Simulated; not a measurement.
## Formation energy and levels of the substitutional impurity Cl_F in MgF2 (P4_2/mnm)

Aim: at which Fermi levels does Cl_F in MgF2 (P4_2/mnm) change its charge? The model is a cell of 72 host atoms with 1 F taken out and 1 Cl put in.

Calculated with an electronic-structure code; place-levels on PBEsol runs: charge-transition levels and formation energies with image-charge correction and potential alignment at the atomic sites; PAW set soft_1.

### Step 1. Set-up

The cell holds 72 atoms: 24 Mg, 47 F and 1 Cl. Cell: a = 9.279 Å, b = 9.279 Å, c = 9.191 Å, α = 90.0°, β = 90.0°, γ = 90.0°. It derives from MgF2 (space group P4_2/mnm). Nearest the centre at fractional (0.402, 0.598, 0.500): Cl28 at 0.00 Å, Mg25 at 1.99 Å, Mg62 at 2.00 Å, Mg68 at 2.00 Å, F48 at 2.58 Å, F29 at 2.82 Å, F15 at 2.82 Å, F35 at 2.82 Å.

Screening for the image-charge correction: ε∞ = (2.03, 2.03, 2.06), ε0 = (5.73, 5.73, 4.84), from a response run on this crystal (DFPT, PBEsol) at that run's own cell.

The cell's shortest repeat is 9.2 Å.

### Step 2. The runs of each charge state

A transition level is the Fermi level at which two charge states cost the same, so each charge needs its own total energy, at its own relaxed structure.

Each atom starts 0.05 Å or so off its site in a random direction: a symmetric start keeps its symmetry, and would miss off-centre moves and Jahn–Teller distortions. Forces are taken at one point at (¼, ¼, ¼). The cell holds 1 electron more than the neutral one, with a uniform background that keeps it neutral on the whole. The electron count is odd, so at least one spin is unpaired; this run locks the moment at 1 μB.

The sampling was tested on the host first: at the k-points planned (1x1x1 shifted 0.25 0.25 0.25) its energy lies 0.000 eV an atom from the dense-mesh value, under the bound of 0.02 eV set for this test; that bounds the host's error, not the defect's.

One state's input; the others differ in charge, spin, start and seed, and in occupations where the table says so.

The input, qm1_M1.relax/input.yaml:

```yaml
crystal:
  lattice:
    - [9.27873723, 0.0, 0.0]
    - [0.0, 9.27873723, 0.0]
    - [0.0, 0.0, 9.19092355]
  atoms:
    - { symbol: Mg, position: [0.25, 0.25, 0.16666667] }
    - { symbol: Mg, position: [0.0, 0.0, 0.0] }
[... 4 atom lines left out ...]
    - { symbol: Mg, position: [0.25, 0.25, 0.5] }
[... 1 atom line left out ...]
    - { symbol: F, position: [0.34826869, 0.34826869, 0.33333333] }
[... 2 atom lines left out ...]
    - { symbol: F, position: [0.09826869, 0.40173131, 0.5] }
[... 2 atom lines left out ...]
    - { symbol: F, position: [0.34826869, 0.34826869, 0.66666667] }
[... 3 atom lines left out ...]
    - { symbol: Mg, position: [0.25, 0.75, 0.16666667] }
[... 2 atom lines left out ...]
    - { symbol: F, position: [0.40173131, 0.59826869, 0.16666667] }
[... 2 atom lines left out ...]
    - { symbol: Mg, position: [0.25, 0.75, 0.5] }
[... 1 atom line left out ...]
    - { symbol: F, position: [0.34826869, 0.84826869, 0.33333333] }
    - { symbol: Cl, position: [0.40173131, 0.59826869, 0.5] }
    - { symbol: F, position: [0.15173131, 0.65173131, 0.33333333] }
[... 3 atom lines left out ...]
    - { symbol: F, position: [0.34826869, 0.84826869, 0.66666667] }
    - { symbol: F, position: [0.40173131, 0.59826869, 0.83333333] }
    - { symbol: F, position: [0.15173131, 0.65173131, 0.66666667] }
[... 12 atom lines left out ...]
    - { symbol: F, position: [0.59826869, 0.40173131, 0.5] }
[... 12 atom lines left out ...]
    - { symbol: Mg, position: [0.75, 0.75, 0.5] }
    - { symbol: Mg, position: [0.5, 0.5, 0.33333333] }
[... 2 atom lines left out ...]
    - { symbol: F, position: [0.65173131, 0.65173131, 0.33333333] }
    - { symbol: F, position: [0.59826869, 0.90173131, 0.5] }
[... 1 atom line left out ...]
    - { symbol: Mg, position: [0.5, 0.5, 0.66666667] }
[... 2 atom lines left out ...]
    - { symbol: F, position: [0.65173131, 0.65173131, 0.66666667] }
    - { symbol: F, position: [0.59826869, 0.90173131, 0.83333333] }
  host:
    repeats: [2, 2, 3]
    atoms:
      - { symbol: Mg, position: [0.5, 0.5, 0.5] }
      - { symbol: Mg, position: [0.0, 0.0, 0.0] }
      - { symbol: F, position: [0.69653738, 0.69653738, 0.0] }
      - { symbol: F, position: [0.80346262, 0.19653738, 0.5] }
      - { symbol: F, position: [0.30346262, 0.30346262, 0.0] }
      - { symbol: F, position: [0.19653738, 0.80346262, 0.5] }
total_charge: -1
basis:
  ecutwfc: 420
  xc_grid: 2
hamiltonian:
  xc: pbesol
  pseudopotentials: { kind: paw, paw: { folder: soft_1 }, xc_functional: pbe }
kpoints:
  mp_grid: { grid: [1, 1, 1], shift: [0.25, 0.25, 0.25] }
magnetization:
  spin_polarized: true
  initial_magnetization: 1
  spin_locking: { lock_magnetization: hard }
scf:
  occupations: { method: fixed }
  max_iter: 60
output:
  forces: true
  charged_corrections:
    epsilon: [2.03, 2.03, 2.06]
    static_epsilon: [5.73, 5.73, 4.84]
    defect_position: [0.401731, 0.598269, 0.5]
relax:
  f_tol: 0.02
  max_steps: 80
  random_displacement: { amplitude: 0.05, seed: 8615 }
checkpoint:
  write: "../qm1_M1.relax.run"
  compress: false
  write_wavefunctions: true
  write_every: 100000
```

Run with:

```console
> dft run input.yaml --threads 4 --pin off --max-ram 7536MiB --backend cpu --events-out ev --progress --plain --runs-dir out
```

Defect states can disperse in a cell of this size, so the energy is taken again at a 2×2×2 shifted mesh, on the relaxed structure.

The run of this state that the levels use, under PBEsol:

The input, qm1_M1.point/input.yaml:

```yaml
crystal:
  checkpoint: "../qm1_M1.relax.run"
  host: checkpoint
total_charge: -1
basis:
  ecutwfc: 420
  xc_grid: 2
hamiltonian:
  xc: pbesol
  pseudopotentials: { kind: paw, paw: { folder: soft_1 }, xc_functional: pbe }
kpoints:
  mp_grid: { grid: [2, 2, 2], shift: [0.5, 0.5, 0.5] }
magnetization:
  spin_polarized: true
  initial_magnetization: 1
  spin_locking: { lock_magnetization: hard }
scf:
  occupations: { method: fermi_dirac, width: 0.01 }
  max_iter: 60
output:
  forces: true
  eigenvalues: true
  charged_corrections:
    epsilon: [2.03, 2.03, 2.06]
    static_epsilon: [5.73, 5.73, 4.84]
    defect_position: [0.401731, 0.598269, 0.5]
  eigenstates: { localisation: true }
  populations: true
  efg: {}
  band_densities: [{ bands: [v1, v1] }, { bands: [c1, c1] }]
  write_density: true
  write_potential: true
  volumetric_format: npy
checkpoint:
  read: "../qm1_M1.relax.run"
  write: "../qm1_M1.point.run"
  compress: false
  write_wavefunctions: false
  write_every: 100000
```

Relaxations under PBEsol at one point at (¼, ¼, ¼); times on 4 threads of Arm Neoverse V1, shared host:

```
charge  moment (μB)  occupations    outcome  steps  largest displacement against the far atoms (Å)     time
    −1            1        fixed  converged      5                                            0.34  2.2 min
     0            0        fixed  converged      5                                            0.34     69 s
    +1            1        fixed  converged      5                                            0.40    3 min
```

Single points under PBEsol at a 2×2×2 shifted mesh; times on 4 threads of Arm Neoverse V1, shared host:

```
charge  moment (μB)  occupations    outcome     time
    −1            1  fermi-dirac  converged  2.9 min
     0            0  fermi-dirac  converged     78 s
    +1            1  fermi-dirac  converged  3.3 min
```

Distances (Å) from Cl28 to the nearest atoms after relaxation with PBEsol:

```
charge  moment (μB)       1.       2.       3.      4.      5.      6.
    −1            1  Mg 2.25  Mg 2.29  Mg 2.29  F 2.75  F 2.89  F 2.89
     0            0  Mg 2.24  Mg 2.29  Mg 2.29  F 2.75  F 2.90  F 2.90
    +1            1  Mg 2.30  Mg 2.37  Mg 2.37  F 2.74  F 2.81  F 2.81
```

### Step 3. place-levels, PBEsol

A charged cell interacts with its images and the background, and its potential has another zero than the host's. place-levels removes the first by a point-charge model, screened by the static dielectric constant since the ions have relaxed around the charge, and the second by comparing potentials at atoms far from the defect.

The host is a run of the defect-free crystal in the same cutoffs, grids and k-points, so that basis and sampling errors cancel in part in the differences. Its band edges come from a run of the primitive cell that searches the zone for them. The host is run in a cell of 18 atoms on a matching mesh. Chemical potentials are energies per atom of F (F2 molecule) and Cl (Cl2 molecule), run with the same functional and cutoff.

The input, levels.point.yaml:

```yaml
host:
  run: host.point.run
  levels_from: { run: edges.point.run }
states: [qm1_M1.point.run, q0.point.run, qp1_M1.point.run]
geometry_from:
  qm1_M1.point.run: qm1_M1.relax.run
  q0.point.run: q0.relax.run
  qp1_M1.point.run: qp1_M1.relax.run
  host.point.run: host.relax.run
chemical_potentials:
  F:
    energy: -797.650638
    dataset: "<sha256 of the dataset>"
  Cl:
    energy: -1060.712045
    dataset: "<sha256 of the dataset>"
epsilon: [2.03, 2.03, 2.06]
static_epsilon: [5.73, 5.73, 4.84]
vertical:
  - { from: qm1_M1.point.run, to: qm1_M1.point_neutral.run }
  - { from: qp1_M1.point.run, to: qp1_M1.point_neutral.run }
```

Run with:

```console
> dft place-levels levels.point.yaml -- --threads 4 --pin off --max-ram 7536MiB
```

Numbers of over 12 decimals in the logs are rounded to 6 here.

Output:

```text
[... repeated set-up lines and file paths are left out, and long positions are rounded to six places ...]
(+1/0) 0.265 eV above the valence edge, 6.622 eV under the conduction edge
(0/-1) 6.934 eV above the valence edge (+7.767 eV without the band-filling correction), in the conduction band
formation energy of charge +1: +3.348 eV with the Fermi level at the valence edge
formation energy of charge 0: +3.613 eV with the Fermi level at the valence edge
formation energy of charge -1: +10.547 eV with the Fermi level at the valence edge
vertical -1 to 0: no energy, since no alignment is typed
  the change from vertical[0].from (qm1_M1.point.run) to vertical[0].to (qm1_M1.point_neutral.run): by its potential at epsilon [2.03, 2.03, 2.06] it stands at 0.841 0.159 0.001, with an rms radius of about 6.5 Å (3.6 3.6 4.1 Å across the planes of the cell's [...]
vertical +1 to 0: no energy, since no alignment is typed
  the change from vertical[1].from (qp1_M1.point.run) to vertical[1].to (qp1_M1.point_neutral.run): by its potential at epsilon [2.03, 2.03, 2.06] it stands at 0.384 0.616 0.500, with an rms radius of about 2.1 Å (1.2 1.2 1.1 Å across the planes of the cell's [...]
  edges by pbesol of host.levels_from (edges.point.run), its mesh sampled to repeats of 27.57 Å (the valence edge +0.099 eV and the conduction edge -0.585 eV from those of the host's own run), gap 6.887 eV; the host is sampled to repeats of 26.12 Å
  the defect's cells are sampled to repeats of 26.12 Å, like sampling
  charge +1: -84692.6903 eV with its correction of +0.531 eV, at epsilon [5.73, 5.73, 4.84], aligned at sites: +0.1241 eV, mean over 39 atomic sites at or beyond 4.60 Å from the defect at [0.4017, 0.5983, 0.5000], with +0.000000 for the charge's moments and [...]
  charge 0: +0.000 eV for its dipole among its images, +0.000 omitted
  charge -1: -84680.2479 eV with its correction of +0.107 eV, at epsilon [5.73, 5.73, 4.84], aligned at sites: +0.2999 eV, mean over 39 atomic sites at or beyond 4.60 Å from the defect at [0.4017, 0.5983, 0.5000], with +0.000000 for the charge's moments and [...]
  of states[2] (qp1_M1.point.run): its displacements don't fall off away from the defect: farther atoms stand 0.065 Å off the host's places. [...]
  of states[1] (q0.point.run): its displacements don't fall off away from the defect: farther atoms stand 0.049 Å off the host's places. [...]
  of states[0] (qm1_M1.point.run): it parts from the run at its places by a charge that spreads by about 4.1 Å along one vector (1.6 Å or more is wide), by its potential at epsilon [2.03, 2.03, 2.06], taken for that of held ions (one typed too small widens [...]
  of vertical[0].from (qm1_M1.point.run): its displacements don't fall off away from the defect: farther atoms stand 0.051 Å off the host's places. [...]
  of vertical[0].to (qm1_M1.point_neutral.run): its displacements don't fall off away from the defect: farther atoms stand 0.051 Å off the host's places. [...]
  of vertical[1].from (qp1_M1.point.run): its displacements don't fall off away from the defect: farther atoms stand 0.065 Å off the host's places. [...]
  of vertical[1].to (qp1_M1.point_neutral.run): its displacements don't fall off away from the defect: farther atoms stand 0.065 Å off the host's places. [...]
```

The job ended after 0.39 s (4 threads of Arm Neoverse V1, shared host).

Levels between the charges placed, in eV above the valence top:

```
        gap (eV)  (+1/0)  (0/−1)
PBEsol      6.89    0.26    6.93
```

Corrections by state:

```
charge  moment (μB)  image terms and alignment (eV)  band filling (eV)                               ε used  over the lowest of its charge, as the program ranks them, band filling apart (eV)
    +1          1.0                           0.531                  -  principal values (4.84, 5.73, 5.73)                                                                              0.000
     0          0.0                           0.000                  -                                    -                                                                              0.000
    −1          1.0                           0.107             -0.833  principal values (4.84, 5.73, 5.73)                                                                              0.000
```

The charged structures listed were also run neutral, and place-levels reads from each pair, by the potential or the spins, how wide the charge is by which they differ; that can be the carrier of either run.

```
charge  rms radius (Å)  spread where it is widest against the cell (Å)  wide from (Å)  reading
    +1             2.1                                            1.24           1.61   narrow
    −1             6.5                                            4.07           1.59     wide
```

The neutral runs of these pairs need not share the spin of the lowest neutral state, and very wide values only mean spread over the cell.

From the program's caveats on the states, each cut to its opening words:

- charge +1 (1 μB): its displacements don't fall off away from the defect: farther atoms stand 0.065 Å off the host's places
- charge 0: its displacements don't fall off away from the defect: farther atoms stand 0.049 Å off the host's places
- charge −1 (1 μB): it parts from the run at its places by a charge that spreads by about 4.1 Å along one vector (1.6 Å or more is wide), by its potential at epsilon [2.03, 2.03, [...]
- charge −1 (1 μB): a band-filling correction moves a carrier to the host's band edge, which changes its energy by -0.833 eV
- charge −1 (1 μB): its displacements don't fall off away from the defect: farther atoms stand 0.051 Å off the host's places
- charge −1 (1 μB): flagged: stability check not made

The host's formation energy from the elements is -3.531 eV per atom; it sets how far the chemical potentials can move.

Limit set by the element alone; other compounds of these elements are not counted. Chemical potentials from the elements' reference states: F 0.00 eV, Mg -10.59 eV, Cl 0.00 eV. Formation energies (F-rich), with the Fermi level at the valence top and at the conduction bottom (gap 6.89 eV):

```
charge  at valence top (eV)  at conduction bottom (eV)  correction included (eV)
    +1                 3.35                      10.24                      0.53
     0                 3.61                       3.61                      0.00
    −1                10.55                       3.66                     -0.73
```

```csv
Fermi level (eV),lowest formation energy (eV)
0.00,3.35
0.63,3.61
1.25,3.61
1.88,3.61
2.50,3.61
3.13,3.61
3.76,3.61
4.38,3.61
5.01,3.61
5.64,3.61
6.26,3.61
6.89,3.61
```

Limit set by the element alone; other compounds of these elements are not counted. Chemical potentials from the elements' reference states: Mg 0.00 eV, F -5.30 eV, Cl 0.00 eV. Formation energy by charge state (Mg-rich; gap 6.89 eV):

```
charge  at valence top (eV)  at conduction bottom (eV)  correction included (eV)
    +1                -1.95                       4.94                      0.53
     0                -1.68                      -1.68                      0.00
    −1                 5.25                      -1.64                     -0.73
```

(Fermi level (eV), lowest formation energy (eV)): (0.00, -1.95), (0.63, -1.68), (1.25, -1.68), (1.88, -1.68), (2.50, -1.68), (3.13, -1.68), (3.76, -1.68), (4.38, -1.68), (5.01, -1.68), (5.64, -1.68), (6.26, -1.68), (6.89, -1.68)

### Step 4. Effect of the sampling

The relaxations' own energies give the levels at their sampling, for comparison.

The input, levels.relax_mesh.yaml:

```yaml
host:
  run: host.relax.run
  levels_from: { run: edges.relax.run }
states: [qm1_M1.relax.run, q0.relax.run, qp1_M1.relax.run]
chemical_potentials:
  F:
    energy: -797.650638
    dataset: "<sha256 of the dataset>"
  Cl:
    energy: -1060.712045
    dataset: "<sha256 of the dataset>"
```

Run with:

```console
> dft place-levels levels.relax_mesh.yaml -- --threads 4 --pin off --max-ram 7536MiB
```

Output:

```text
(+1/0) 0.262 eV above the valence edge, 6.625 eV under the conduction edge
[...]
formation energy of charge +1: +3.351 eV with the Fermi level at the valence edge
formation energy of charge 0: +3.613 eV with the Fermi level at the valence edge
formation energy of charge -1: +10.547 eV with the Fermi level at the valence edge
  edges by pbesol of host.levels_from (edges.relax.run), its mesh sampled to repeats of 27.57 Å (the valence edge +0.099 eV and the conduction edge -0.585 eV from those of the host's own run), gap 6.887 eV; the host is sampled to repeats of 13.06 Å
[... the lines on each state left out ...]
```

The job ended after 0.14 s (4 threads).

Levels between neighbouring charges, in eV above the valence top:

```
                        gap (eV)  (+1/0)  (0/−1)
one point at (¼, ¼, ¼)      6.89    0.26    6.93
  a 2×2×2 shifted mesh      6.89    0.26    6.93
```

Going from one point at (¼, ¼, ¼) to a 2×2×2 shifted mesh moves the levels that carry no band-filling term by up to 0.00 eV and formation energies against the elements by up to 0.00 eV; band-filling terms, which differ between samplings, are in these energies.

### Step 5. Outcome

* gap of the host: 6.89 eV (PBEsol)
* level (plus 1/0): 0.26 eV above the valence top
* level (0/minus 1): 6.93 eV above the valence top, past the conduction bottom (7.77 eV above the valence top without the band-filling term)
* lowest of the charges placed, just above the valence top (0.02 eV): +1
* lowest of the charges placed, just below the conduction bottom (0.02 eV): 0
* lowest formation energy at mid-gap of the charges run, F-rich: 3.61 eV
* lowest formation energy at mid-gap of the charges run, Mg-rich: -1.68 eV

In words: Of the charges placed (−1, 0 and +1), the lowest changes at 0.26 eV (+1/0) above the valence top, in a gap of 6.89 eV. (+1/0) lies nearer to a band edge than the share of the finite-size correction in it (0.53 eV), and that correction holds for a localised charge alone. Charges above +1 were not placed, so these runs say nothing of levels that involve them. States placed: +1 at 1 μB; 0 at 0 μB; −1 at 1 μB. Other spin states or structures, where not listed, weren't placed. The program finds carriers beyond a band edge of the host and adds a band-filling term at charge −1 (-0.83 eV); steps to such a charge show no bound level, and a defect level inside a band would be read the same way. Cl is taken at its element; compounds, which aren't counted here, bound the chemical potentials and would shift these formation energies. The lowest formation energy (Mg-rich) is negative across the gap, so the defect would form by itself: these chemical potentials lie beyond what competing compounds allow, or the host is unstable against it. Going from one point at (¼, ¼, ¼) to a 2×2×2 shifted mesh moves the levels that carry no band-filling term by up to 0.00 eV and formation energies against the elements by up to 0.00 eV; band-filling terms, which differ between samplings, are in these energies. Keep in mind: PBEsol makes the gap too small and tends to spread out bound carriers; where a gas molecule sets a chemical potential or the host's formation energy, its binding is uncorrected.

[Logs are printed without paths, hosts, clocks, repeated set-up lines and the standing remarks that a program may print on its own settings, such as how far it seeks lower states.]

[Hosts, paths, dates, database ids (printed as entryN), source tags and the programs' standing remarks are cut or masked in the printed files.]

[Where a table of states has a column of steps, it counts the stored structures, which are thinned; the runs took as many ionic steps or more.]

[A defect's name tells the site on which it was built; relaxed atoms can leave that site.]

[For some hosts the program warned that the k-mesh of the response run may be too coarse for force constants and the static dielectric constant; such warnings are not shown here.]
